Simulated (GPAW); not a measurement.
# ZnS2 (Pa-3): changed settings of a GW run in GPAW, part 2 of 2

A base run on ZnS2 (Pa-3), then changed inputs.

GPAW 26.7.0; LDA and many-body steps on it, plane waves. Known limits of the many-body steps: not at the basis limit; coarse k mesh.

So far. Step 3 (Fit frequency of the plasmon pole): Against G0W0 in GPAW (2×2×2 mesh, 250 bands, screening to 65 eV, Godby-Needs plasmon pole), the gap moves by +0.017 eV. Step 4 (Treatment of q = 0): Against G0W0 in GPAW (2×2×2 mesh, 250 bands, screening to 65 eV, Godby-Needs plasmon pole), the gap moves by +0.157 eV.

## 7. No empty band in the sums

Level of this step: G0W0 on LDA, plane waves, PAW (GPAW).

Contents of run.py:

```python
import json
import numpy as np
from gpaw.mpi import world
from gpaw.response.g0w0 import G0W0

gw = G0W0('full.gpw',
    filename='gw',
    kpts=[0],
    bands=(46, 50),
    ecut=65,
    nbands=48,
    integrate_gamma='WS',
    ppa=True)
gw.calculate()
res = {mode: {k: v for k, v in r.items() if k != 'sigma_eskwn'}
       for mode, r in gw.all_results.items()}

if world.rank == 0:
    with open('result.json', 'w') as f:
        json.dump(res, f, default=lambda x: x.tolist())
```

Command:

```
$ mpirun -n 4 gpaw python run.py
```

Numbers of over 12 decimals in the logs are rounded to 6 here.

What it wrote:

```text
Using integrator: PointIntegrator
FrequencyGridDescriptor(from 0.000+0.000j to 0.000+27.211j eV, 2 points)
Nonperiodic BCs:  [False False False]
Using integrator: PointIntegrator
FrequencyGridDescriptor(from 0.000+0.000j to 0.000+27.211j eV, 2 points)
Nonperiodic BCs:  [False False False]
  ___  _ _ _
 |   || | | |
 | | || | | |
 |__ ||_____|
 |___|

BZ k-points: Symmetries present (total): 6

  [... matrices ...]
8 k-points: 2 x 2 x 2 Monkhorst-Pack grid + [1/4,1/4,1/4]
4 k-points in the irreducible part of the Brillouin zone
       k-points in crystal coordinates                weights
   0:     0.00000000    0.00000000    0.00000000          1/8
   1:     0.50000000    0.00000000    0.00000000          3/8
   2:     0.50000000    0.50000000    0.00000000          3/8
   3:     0.50000000    0.50000000    0.50000000          1/8

Distributing spins, k-points and bands (1 x 1 x 4) over 4 processes
Number of blocks: 1

Quasi particle states:
k-points (IBZ indices): [0]
Band range: (46, 50)
  [... matrices ...]
Computational parameters:
Plane wave cut-off: 65 eV
Number of bands: 48
Coulomb cutoff: None
Broadening: 0.1 eV

fxc modes: GW
Kernel: RPA
Using Godby-Needs plasmon-pole approximation:
  Fitting energy: i*E0, E0 = 1.000 Hartree
Summing all q:

Calculating screened Coulomb potential
No Coulomb truncation
FrequencyGridDescriptor(from 0.000+0.000j to 0.000+27.211j eV, 2 points)
Removing empty qpoint cache files...

Calculating chi0 body with:
    Ground state adapter containing:
    Number of spins: 1
    Number of kpoints: 8
    Number of irreducible kpoints: 4
    Number of completely occupied states: 48
    Number of partially occupied states: 48
    Occupied states memory: 31.402587890625 M / cpu

    Linear response parametrization:
    q_c: [0.0, 0.0, 0.0]
    Number of frequency points: 2
    Planewave cutoff: 65.0
    Number of bands: 48
    Number of planewaves: 251
    Broadening (eta): 1e-06
    comm.size: 4
    kncomm.size: 4
    blockcomm.size: 1

    Memory estimate of potentially large arrays:
        chi0_wGG: 1.922638 M / cpu
Integrating chi0 body.

Symmetries of q_c:
    Direct symmetries (Uq -> q): 6
    Indirect symmetries (TUq -> q): 0
In total 6 allowed symmetries.

  [... matrices ...]
4 groups of equivalent kpoints. 50.0% reduction.

Integral kind: response function
Integrating chi0 head and wings.

Symmetries of q_c:
    Direct symmetries (Uq -> q): 6
    Indirect symmetries (TUq -> q): 0
In total 6 allowed symmetries.

  [... matrices ...]
4 groups of equivalent kpoints. 50.0% reduction.

Integral kind: response function wings

Calculating chi0 body with:
    Ground state adapter containing:
    Number of spins: 1
    Number of kpoints: 8
    Number of irreducible kpoints: 4
    Number of completely occupied states: 48
    Number of partially occupied states: 48
    Occupied states memory: 31.402587890625 M / cpu

    Linear response parametrization:
[... the further q-points ...]

Results:
f:      Occupation numbers
eps:     KS-eigenvalues [eV]
vxc:     KS vxc [eV]
exx:     Exact exchange [eV]
sigma:   Self-energies [eV]
dsigma:  Self-energy derivatives
Z:       Renormalization factors
qp:      QP-energies [eV]

k-point 0 (0): (0.000, 0.000, 0.000)                GW
band       f     eps     vxc     exx   sigma  dsigma       Z      qp
                                                                   GW
  46   1.000   6.141 -19.078 -21.696     nan     nan     nan     nan
  47   1.000   6.141 -19.078 -21.696     nan     nan     nan     nan
  48   0.000   7.781 -13.874  -8.747     nan     nan     nan     nan
  49   0.000   8.284 -16.207 -10.854     nan     nan     nan     nan
```

Elapsed: 9.1 s, on 4 MPI ranks of Arm Neoverse V1, shared host; peak memory 1.9 GiB.

The run ended normally, though the input holds a fault or crude settings.

The fault put into this input: no empty band in the sums.

## 8. Point outside the list

run.py: that of step 7 with these lines changed.

```diff
@@ -7,6 +7,6 @@
     filename='gw',
-    kpts=[0],
+    kpts=[9],
     bands=(46, 50),
     ecut=65,
-    nbands=48,
+    nbands=250,
     integrate_gamma='WS',
```

Command:

```
$ mpirun -n 4 gpaw python run.py
```

What it wrote:

```text
Using integrator: PointIntegrator
FrequencyGridDescriptor(from 0.000+0.000j to 0.000+27.211j eV, 2 points)
Nonperiodic BCs:  [False False False]
Using integrator: PointIntegrator
FrequencyGridDescriptor(from 0.000+0.000j to 0.000+27.211j eV, 2 points)
Nonperiodic BCs:  [False False False]
  ___  _ _ _
 |   || | | |
 | | || | | |
 |__ ||_____|
 |___|

--- the script ended with ---
IndexError: index 9 is out of bounds for axis 0 with size 4
```

Run time: 12 s. Hardware: 4 MPI ranks; peak memory 0.75 GiB.

The run stopped with an error after 12 s.

The program's words: IndexError: index 9 is out of bounds for axis 0 with size 4

The fault put into this input: point outside the list.

## 9. Side by side

Times are wall times on 4 MPI ranks of Arm Neoverse V1, shared host, good to a factor of about two.

```
                              run   mesh  bands  screening cutoff (eV)  DFT gap (eV)  gap on the mesh (eV)  direct (eV)  time
                             base  2×2×2    250                     65         1.640                 2.761        2.761  68 s
fit frequency of the plasmon pole  2×2×2    250                     65         1.640                 2.778        2.778  66 s
               treatment of q = 0  2×2×2    250                     65         1.640                 2.918        2.918  66 s
                      fewer bands  2×2×2     68                     65         1.640                 3.248        3.248  15 s
              low response cutoff  2×2×2    250                     10         1.640                 3.180        3.180  57 s
```

## 10. What came out

| Property | Result |
| --- | --- |
| base | 2.761 eV |
| fit frequency of the plasmon pole | 2.778 eV |
| treatment of q = 0 | 2.918 eV |
| fewer bands | 3.248 eV |
| low response cutoff | 3.180 eV |
| known limits | not at the basis limit; coarse k mesh |

What this shows: Fit frequency of the plasmon pole: +0.017 eV against base (keys changed: E0). Treatment of q = 0: +0.157 eV against base (keys changed: integrate_gamma). Fewer bands: +0.487 eV against base (keys changed: nbands). Low response cutoff: +0.418 eV against base (keys changed: ecut_chi). Bands and cutoff are finite, so the gap is not at the basis limit. The miss can reach some tenths of an eV and take either sign; the mesh is an error of its own. These stock PAW sets were not made for GW. In the G0W0 runs levels were corrected at 1 k point alone, so a gap called «on the mesh» is the least over those, and an edge elsewhere would be missed. The 2×2×2 mesh is coarse for this cell, which bears on the long-range parts of exchange and screening.

[Paths, hosts, dates, memory and timing lines, banners, echoed tables and standing remarks are left out of the program output.]

[Logs are printed without paths, hosts, clocks, repeated set-up lines and the standing remarks that a program may print on its own settings, such as how far it seeks lower states.]

[Runs of the session that timed out or met a known fault of the program may be left out.]

[Hosts, paths, dates, database ids (printed as entryN), source tags and the programs' standing remarks are cut or masked in the printed files.]
